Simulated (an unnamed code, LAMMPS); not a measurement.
## Amorphous Hg32S32 (64 atoms): a short ab initio trajectory

Aim: follow amorphous Hg32S32 (64 atoms) for a short time with forces from DFT, then look at structure and electrons in the last frame.

Main program and level: unnamed code; Kohn-Sham DFT, PBE, PAW (set soft_2, large core), plane waves.

## 1. The structure

The cell holds 64 atoms: 32 Hg and 32 S. Cell: a = 11.813 Å, b = 11.813 Å, c = 11.813 Å, α = 90.0°, β = 90.0°, γ = 90.0°. 64 atoms (32 Hg, 32 S) placed at random at 7.5 g/cm³, melted at 2500 K for 10 ps at fixed volume with the Stillinger-Weber II-VI potential (Zhou et al., Phys. Rev. B 88, 085309 (2013)). Quenched from 2500 K to 500 K at 20 K/ps and fixed volume, held 5 ps.

Limits known from the start: The quench rate of 20 K/ps far exceeds what a furnace or splat quench reaches, so expect more defects and frozen-in strain than in a real sample. The network of bonds at the start is that of the classical potential that made the cell. Only the Γ point is sampled, in a cell whose shortest periodic width is 12 Å. The levels lack spin–orbit coupling, which is large for the heavy elements here.

## 2. The classical run that made the cell

A classical potential supplies the starting structure, since it reaches far longer times than DFT.

This step: classical MD, Stillinger-Weber II-VI potential (Zhou et al., Phys. Rev. B 88, 085309 (2013)) (LAMMPS 22 Jul 2025 - Update 4).

Contents of in.lmp:

```
# melt-quench of Hg32S32
units metal
atom_style atomic
boundary p p p
region box block 0 11.8127 0 11.8127 0 11.8127
create_box 2 box
mass 1 200.5920   # Hg
mass 2 32.0600   # S
create_atoms 1 random 32 47797 NULL overlap 2.13 maxtry 2000
create_atoms 2 random 32 47804 NULL overlap 2.13 maxtry 2000
pair_style sw
pair_coeff * * CdTeZnSeHgS0.sw Hg S
neigh_modify delay 0 every 1 check yes
thermo_style custom step time temp pe press density
thermo_modify norm yes
timestep 0.001
thermo 100
min_style cg
minimize 1e-4 1e-4 200 2000
reset_timestep 0
velocity all create 2500 47798 mom yes dist gaussian
fix lim all nve/limit 0.05
fix lan all langevin 2500 2500 0.1 47799 zero yes
thermo 500
run 1000 post no
unfix lim
unfix lan
thermo 1666
fix md all nvt temp 2500 2500 0.1
run 10000 post no
unfix md
thermo 10000
fix md all nvt temp 2500 500 0.1
run 100000 post no
unfix md
thermo 2500
fix md all nvt temp 500 500 0.1
run 5000 post no
unfix md
write_dump all custom glass.dump id type xs ys zs modify sort id
```

Launch:

```sh
$ lmp -in in.lmp -log none -nocite
```

Numbers of over 12 decimals in the logs are rounded to 6 here.

Output:

```text
LAMMPS (22 Jul 2025 - Update 4)
Created orthogonal box = (0 0 0) to (11.8127 11.8127 11.8127)
Created 32 atoms
Created 32 atoms
   Step          Time           Temp          PotEng         Press         Density
         0   0              0              0.8370232      528654.53      7.4999489
        49   0.049          0             -1.6873842     -4535.8555      7.4999489
Minimization stats:
  Stopping criterion = energy tolerance
  Energy initial, next-to-last, final =
     0.837023199564609  -1.68721811897138  -1.68738423856929
  Force two-norm initial, final = 84.520892 0.4374608
[... 14 lines left out ...]
[... 1 line left out ...]
   Step          Time           Temp          PotEng         Press         Density
[... 12 lines left out ...]
   Step          Time           Temp          PotEng         Press         Density
    111000   111            503.28423     -1.7511042     -6920.9807      7.4999489
    112500   112.5          534.23445     -1.7443799     -14907.924      7.4999489
    115000   115            449.50191     -1.7362842     -14057.268      7.4999489
    116000   116            506.70226     -1.7429481     -1967.4306      7.4999489
```

## 3. Single point at the start

A single point comes first, to see the forces before anything moves.

Contents of input.yaml:

```yaml
crystal:
  lattice:
    - [11.8127, 0.0, 0.0]
    - [0.0, 11.8127, 0.0]
    - [0.0, 0.0, 11.8127]
  atoms:
    - { symbol: Hg, position: [0.86208, 0.0767, 0.33208] }
    - { symbol: Hg, position: [0.9673, 0.05819, 0.65629] }
    - { symbol: Hg, position: [0.42733, 0.10935, 0.84064] }
    - { symbol: Hg, position: [0.72626, 0.42413, 0.3085] }
    - { symbol: Hg, position: [0.88997, 0.33629, 0.54827] }
    - { symbol: Hg, position: [0.06661, 0.806, 0.77374] }
    - { symbol: Hg, position: [0.94445, 0.33081, 0.08769] }
    - { symbol: Hg, position: [0.55773, 0.49617, 0.01567] }
    - { symbol: Hg, position: [0.4777, 0.76675, 0.8369] }
    - { symbol: Hg, position: [0.22685, 0.56688, 0.01257] }
    - { symbol: Hg, position: [0.06209, 0.54882, 0.31538] }
    - { symbol: Hg, position: [0.45779, 0.41414, 0.7446] }
    - { symbol: Hg, position: [0.89237, 0.76348, 0.39493] }
    - { symbol: Hg, position: [0.15157, 0.00912, 0.3624] }
    - { symbol: Hg, position: [0.64207, 0.76267, 0.25847] }
    - { symbol: Hg, position: [0.89984, 0.69561, 0.06567] }
    - { symbol: Hg, position: [0.04124, 0.0008, 0.07977] }
    - { symbol: Hg, position: [0.70955, 0.29364, 0.83831] }
    - { symbol: Hg, position: [0.14394, 0.26204, 0.81906] }
    - { symbol: Hg, position: [0.21915, 0.40618, 0.56635] }
    - { symbol: Hg, position: [0.00737, 0.54871, 0.83732] }
    - { symbol: Hg, position: [0.23553, 0.68826, 0.44253] }
    - { symbol: Hg, position: [0.49429, 0.593, 0.47828] }
    - { symbol: Hg, position: [0.34497, 0.91646, 0.6381] }
    - { symbol: Hg, position: [0.78279, 0.6038, 0.63553] }
    - { symbol: Hg, position: [0.31615, 0.20743, 0.07267] }
    - { symbol: Hg, position: [0.3752, 0.41161, 0.27543] }
    - { symbol: Hg, position: [0.43356, 0.18789, 0.46787] }
    - { symbol: Hg, position: [0.73339, 0.91983, 0.87712] }
    - { symbol: Hg, position: [0.64452, 0.1435, 0.12084] }
    - { symbol: Hg, position: [0.4618, 0.99868, 0.23272] }
    - { symbol: Hg, position: [0.70224, 0.95526, 0.57652] }
    - { symbol: S, position: [0.55557, 0.9664, 0.74595] }
    - { symbol: S, position: [0.3961, 0.58991, 0.13835] }
    - { symbol: S, position: [0.02235, 0.16945, 0.45562] }
    - { symbol: S, position: [0.99148, 0.17574, 0.95435] }
    - { symbol: S, position: [0.42284, 0.83093, 0.04782] }
    - { symbol: S, position: [0.29352, 0.37912, 0.91337] }
    - { symbol: S, position: [0.80947, 0.25284, 0.2283] }
    - { symbol: S, position: [0.65523, 0.92117, 0.08729] }
    - { symbol: S, position: [0.6917, 0.39625, 0.63814] }
    - { symbol: S, position: [0.67079, 0.74265, 0.48875] }
    - { symbol: S, position: [0.25108, 0.01018, 0.98809] }
    - { symbol: S, position: [0.33419, 0.23732, 0.65284] }
    - { symbol: S, position: [0.55027, 0.37908, 0.42212] }
    - { symbol: S, position: [0.81034, 0.45119, 0.93348] }
    - { symbol: S, position: [0.5949, 0.59286, 0.81806] }
    - { symbol: S, position: [0.26428, 0.70702, 0.84535] }
    - { symbol: S, position: [0.04289, 0.40132, 0.67903] }
    - { symbol: S, position: [0.03888, 0.5402, 0.09009] }
    - { symbol: S, position: [0.88727, 0.88908, 0.19974] }
    - { symbol: S, position: [0.91617, 0.83766, 0.61035] }
    - { symbol: S, position: [0.40288, 0.77106, 0.32153] }
    - { symbol: S, position: [0.54289, 0.26804, 0.96606] }
    - { symbol: S, position: [0.15315, 0.87409, 0.52479] }
    - { symbol: S, position: [0.81797, 0.10515, 0.80866] }
    - { symbol: S, position: [0.18491, 0.04071, 0.74184] }
    - { symbol: S, position: [0.82947, 0.71652, 0.84064] }
    - { symbol: S, position: [0.48592, 0.97716, 0.46706] }
    - { symbol: S, position: [0.70865, 0.57154, 0.14809] }
    - { symbol: S, position: [0.16956, 0.36525, 0.35874] }
    - { symbol: S, position: [0.29715, 0.15544, 0.28905] }
    - { symbol: S, position: [0.34676, 0.57091, 0.63491] }
    - { symbol: S, position: [0.86909, 0.52156, 0.4352] }
kpoints:
  mp_grid: { grid: [1, 1, 1] }
hamiltonian:
  xc: pbe
  pseudopotentials: { kind: paw, core: large }
scf:
  occupations: { method: gaussian, width: 0.025 }
output:
  forces: true
  stress: true
```

Launch:

```sh
$ dft run input.yaml --threads 4 --pin off --max-ram 8192MiB --backend cpu --events-out ev --progress --plain --runs-dir out
```

Output:

```text
Engine: dft, aarch64-unknown-linux-gnu
Pseudopotentials: kind: paw
Pseudopotential: Hg, paw, valence charge 12, recommended cutoff 420 eV (normal), Hg.paw#standard-large-core
Pseudopotential: S, paw, valence charge 6, recommended cutoff 420 eV (normal), S.paw
[... 5 lines on functional and potentials left out ...]
Crystal: 64 atoms, lattice volume = 1648.343 Å³
Basis set: ecut = 420 eV, 32231 PW (Γ), exchange–correlation on 160×160×160 points (8 copies of the dense FFT grid, shifted against one another)
Bands: 352, of which v1, the nominal top of the filled ones, is band 288 counted from 1 (287 counted from 0)
Symmetry: 1 space group operations
Space group: P1 (ITA 1), of the structure as read, at distance tolerance 1.2e-4 Å
k-points: 1
[... 5 lines on functional and potentials left out ...]
Initial density: superposition of atomic densities (chi_scale 0.1, normalization cell, long waves kept (reshape's long-wave potential 0.23 eV rms))
Initial wavefunctions: pseudopotential atomic-orbital guess
Functional: x = pbe(κ = 0.804, μ = 0.219515), c = pbe(β = 0.066725)
SCF iter   1: F=—  HF=-381138.114853 eV  |F-HF|=—  |Δ(HF+E_count)|=         —  Δρ=2.39e-2  dr2=1.88e1  ethr=3.10e-3  ⟨swp⟩=7.0  Hψ=1477  notcnv=0  defer=13
preconditioner: auto → Resta (q_TF=auto, 2.290 Å⁻¹)  ε∞=7.3  [insulator: Δε(μ)=0.203 eV  Ē_g=8.761 eV  σ=0.025 eV  W_gap=1.00  n_scr=340 (ndim 8)  ℏωp=22.0 eV  f_vac=0.045  D(μ)=0.00/eV (n_scr^D=0)  ε∞_Penn≈7.3]
SCF iter   2: F=—  HF=-381136.030966 eV  |F-HF|=—  |Δ(HF+E_count)|=    2.08e0  Δρ=1.86e-2  dr2=1.50e1  ethr=3.10e-3  ⟨swp⟩=2.0  Hψ=415  notcnv=0  defer=56
SCF iter   3: F=—  HF=-381135.636017 eV  |F-HF|=—  |Δ(HF+E_count)|=   3.95e-1  Δρ=1.40e-2  dr2=1.10e1  ethr=2.60e-3  ⟨swp⟩=4.0  Hψ=563  notcnv=0  defer=37
automatic band count: iteration 3 solves 333 bands in place of 352: the levels show a gap, and the empty bands left out lie too high to hold charge; the band table lists the bands solved (type scf.n_extra_bands for more)
SCF iter   4: F=—  HF=-381134.736579 eV  |F-HF|=—  |Δ(HF+E_count)|=   8.99e-1  Δρ=5.16e-3  dr2=8.29e-1  ethr=1.91e-3  ⟨swp⟩=1.0  Hψ=384  notcnv=0  defer=37
SCF iter   5: F=—  HF=-381134.823632 eV  |F-HF|=—  |Δ(HF+E_count)|=   8.71e-2  Δρ=7.41e-3  dr2=3.15e0  ethr=1.44e-4  ⟨swp⟩=3.0  Hψ=563  notcnv=0  defer=37
SCF iter   6: F=—  HF=-381134.712013 eV  |F-HF|=—  |Δ(HF+E_count)|=   1.12e-1  Δρ=2.36e-3  dr2=4.09e-1  ethr=1.44e-4  ⟨swp⟩=2.0  Hψ=561  notcnv=0  defer=37
SCF iter   7: F=—  HF=-381134.691546 eV  |F-HF|=—  |Δ(HF+E_count)|=   2.05e-2  Δρ=9.26e-4  dr2=4.09e-2  ethr=7.09e-5  ⟨swp⟩=2.0  Hψ=319  notcnv=0  defer=37
SCF iter   8: F=—  HF=-381134.691747 eV  |F-HF|=—  |Δ(HF+E_count)|=   2.01e-4  Δρ=6.04e-4  dr2=1.48e-2  ethr=7.10e-6  ⟨swp⟩=2.0  Hψ=338  notcnv=0  defer=37
SCF iter   9: F=—  HF=-381134.692650 eV  |F-HF|=—  |Δ(HF+E_count)|=   9.02e-4  Δρ=4.73e-4  dr2=9.95e-3  ethr=2.57e-6  ⟨swp⟩=2.0  Hψ=345  notcnv=0  defer=37
SCF iter  10: F=—  HF=-381134.692734 eV  |F-HF|=—  |Δ(HF+E_count)|=   8.49e-5  Δρ=1.87e-4  dr2=1.44e-3  ethr=1.73e-6  ⟨swp⟩=2.0  Hψ=303  notcnv=0  defer=37
SCF iter  11: F=—  HF=-381134.692885 eV  |F-HF|=—  |Δ(HF+E_count)|=   1.50e-4  Δρ=7.92e-5  dr2=2.50e-4  ethr=2.50e-7  ⟨swp⟩=2.0  Hψ=337  notcnv=0  defer=37
SCF iter  12: F=—  HF=-381134.692983 eV  |F-HF|=—  |Δ(HF+E_count)|=   9.81e-5  Δρ=6.64e-5  dr2=2.29e-4  ethr=4.35e-8  ⟨swp⟩=2.0  Hψ=370  notcnv=0  defer=37
SCF iter  13: F=—  HF=-381134.693057 eV  |F-HF|=—  |Δ(HF+E_count)|=   7.40e-5  Δρ=5.82e-5  dr2=2.18e-4  ethr=3.97e-8  ⟨swp⟩=2.0  Hψ=348  notcnv=0  defer=37
SCF iter  14: F=—  HF=-381134.693064 eV  |F-HF|=—  |Δ(HF+E_count)|=   6.74e-6  Δρ=2.71e-5  dr2=3.93e-5  ethr=3.78e-8  ⟨swp⟩=1.0  Hψ=296  notcnv=0  defer=37
SCF iter  15: F=—  HF=-381134.692975 eV  |F-HF|=—  |Δ(HF+E_count)|=   8.88e-5  Δρ=1.03e-5  dr2=4.46e-6  ethr=6.83e-9  ⟨swp⟩=1.0  Hψ=333  notcnv=0  defer=37
SCF iter  16: F=—  HF=-381134.692977 eV  |F-HF|=—  |Δ(HF+E_count)|=   2.32e-6  Δρ=7.35e-6  dr2=3.17e-6  ethr=7.75e-10  ⟨swp⟩=2.0  Hψ=392  notcnv=0  defer=37
SCF iter  17: F=—  HF=-381134.692978 eV  |F-HF|=—  |Δ(HF+E_count)|=   4.79e-7  Δρ=4.56e-6  dr2=9.67e-7  ethr=5.51e-10  ⟨swp⟩=2.0  Hψ=339  notcnv=0  defer=37
SCF iter  18: F=—  HF=-381134.692978 eV  |F-HF|=—  |Δ(HF+E_count)|=   1.84e-7  Δρ=2.68e-6  dr2=3.24e-7  ethr=1.68e-10  ⟨swp⟩=2.0  Hψ=339  notcnv=0  defer=37
SCF iter  19: F=—  HF=-381134.692978 eV  |F-HF|=—  |Δ(HF+E_count)|=   7.01e-8  Δρ=2.73e-6  dr2=3.39e-7  ethr=5.62e-11  ⟨swp⟩=2.0  Hψ=354  notcnv=0  defer=37
SCF iter  20: F=-381134.692978 eV  HF=-381134.692978 eV  |F-HF|=5.88e-9  |Δ(HF+E_count)|=   1.61e-8  Δρ=1.08e-6  dr2=4.72e-8  ethr=1.74e-11  ⟨swp⟩=2.0  Hψ=915  notcnv=0
SCF 1 converged in 20 iterations: F = -381134.692978 eV  dr2 = 4.72e-8
  greatest PAW one-centre occupation: 0.944 electrons in one spin orbital (limit 2), on the Hg atom at site 24 (counted from 0), in its partial waves of l = 2
SCF converged after 20 iterations
Free energy (F): -381134.692978 eV
Harris-Foulkes:  -381134.692978 eV  (|F-HF|=5.88e-9)
Internal energy: -381134.677578 eV  (E = F + TS)
E sigma→0 (E₀):  -381134.685278 eV
Entropy (-TS):   -0.015400 eV (-0.241 meV/atom)
Fermi energy:    6.767769 eV
--- Per-component energies (eV) ---
  E_band       = 449.649127
  E_kinetic    = 14622.172000
  E_local      = -31851.165475  (includes V_loc(G=0)·N_el)
  E_nonlocal   = 8258.899813
  E_hartree    = 11101.047051
  E_xc         = -12467.259252
  E_vxc        = -7335.653147  (∫ρ·V_xc dr)
  E_paw        = -334222.062633  (= ΣΔE_a)
  E_vpaw       = -5446.692021  (= ΣTr[D̂ρ^β])
  E_aug_tail   = -0.009560  (compensation charges beyond the density's cutoff)
  E_ewald      = -36576.299522
  E_smearing   = -0.015400  (= −TS)
  E_closure    = 0.000000  (closes the sum)
  Σ components = -381134.692978   (vs F -381134.692978, Δ=0.00e0)
--- Forces (eV/Å), atoms counted from 1 ---
  atom   1  Hg     0.44545893    -0.50712923     0.34270001
  atom   2  Hg     0.26095850     0.15670053    -0.36645906
  atom   3  Hg    -0.08945043     0.19966585    -0.00326394
  atom   4  Hg    -0.54079741     0.78137623    -0.04432642
  atom   5  Hg    -0.51009914    -0.62387386    -0.03806846
  atom   6  Hg     0.55589347    -0.15037855     0.12197154
  atom   7  Hg    -0.02648823     0.55697811    -0.82217310
  atom   8  Hg    -0.22718867     0.37970261    -0.11414269
  atom   9  Hg     0.10615135     0.08168294     0.34739728
  atom  10  Hg     0.72641203     0.15745019    -0.34162088
  atom  11  Hg     0.13669099     0.03261579     0.35173465
  atom  12  Hg     0.11785996     0.17150472    -0.03793910
  atom  13  Hg     0.27843403     0.10541415     0.11501757
  atom  14  Hg     0.55363908    -0.00640611     0.25887429
[...]
atom  63  S     -0.27351042     0.26480951    -0.65752981
  atom  64  S      0.60845928     0.71185299    -0.24070497
  max |Σ_I F_I| component: 9.31e-6 eV/Å
--- Stress (GPa, compression-positive) ---
        0.747683      -0.887079       0.225602
       -0.887079      -0.803966       0.387363
        0.225602       0.387363       0.291306
  P = ⅓ Tr σ = 0.0783 GPa (0.783 kbar)
```

Wall time 17 s (4 threads of Arm Neoverse V2, shared host); peak memory 1.8 GiB; 67 s of CPU time.

Reading the cycles: dr2 is the Hartree energy of the density residual (eV), the measure of convergence; HF is the Harris–Foulkes estimate of the energy, which meets the free energy F at convergence.

The program notes that potentials were chosen by core size.

Read from the output:

- free energy: -381134.6930 eV
- free energy per atom: -5955.2296 eV/atom
- SCF cycles: 20
- pressure: 0.07834 GPa
- r.m.s. force component: 0.4308 eV/Å
- longest force: 1.354 eV/Å
- Fermi energy: 6.768 eV

The r.m.s. force component of 0.43 eV/Å and the pressure of 0.078 GPa set the starting point.

Length of the force by element:

```csv
element,coordination,atoms,mean length of the force (eV/Å),spread,least,most
Hg,all,32,0.584,0.223,0.211,0.993
S,all,32,0.816,0.24,0.409,1.35
```

(Part 1 of 3 ends here.)

[Logs are printed without paths, hosts, clocks, repeated set-up lines and the standing remarks that a program may print on its own settings, such as how far it seeks lower states.]

[Hosts, paths, dates, database ids (printed as entryN), source tags and the programs' standing remarks are cut or masked in the printed files.]
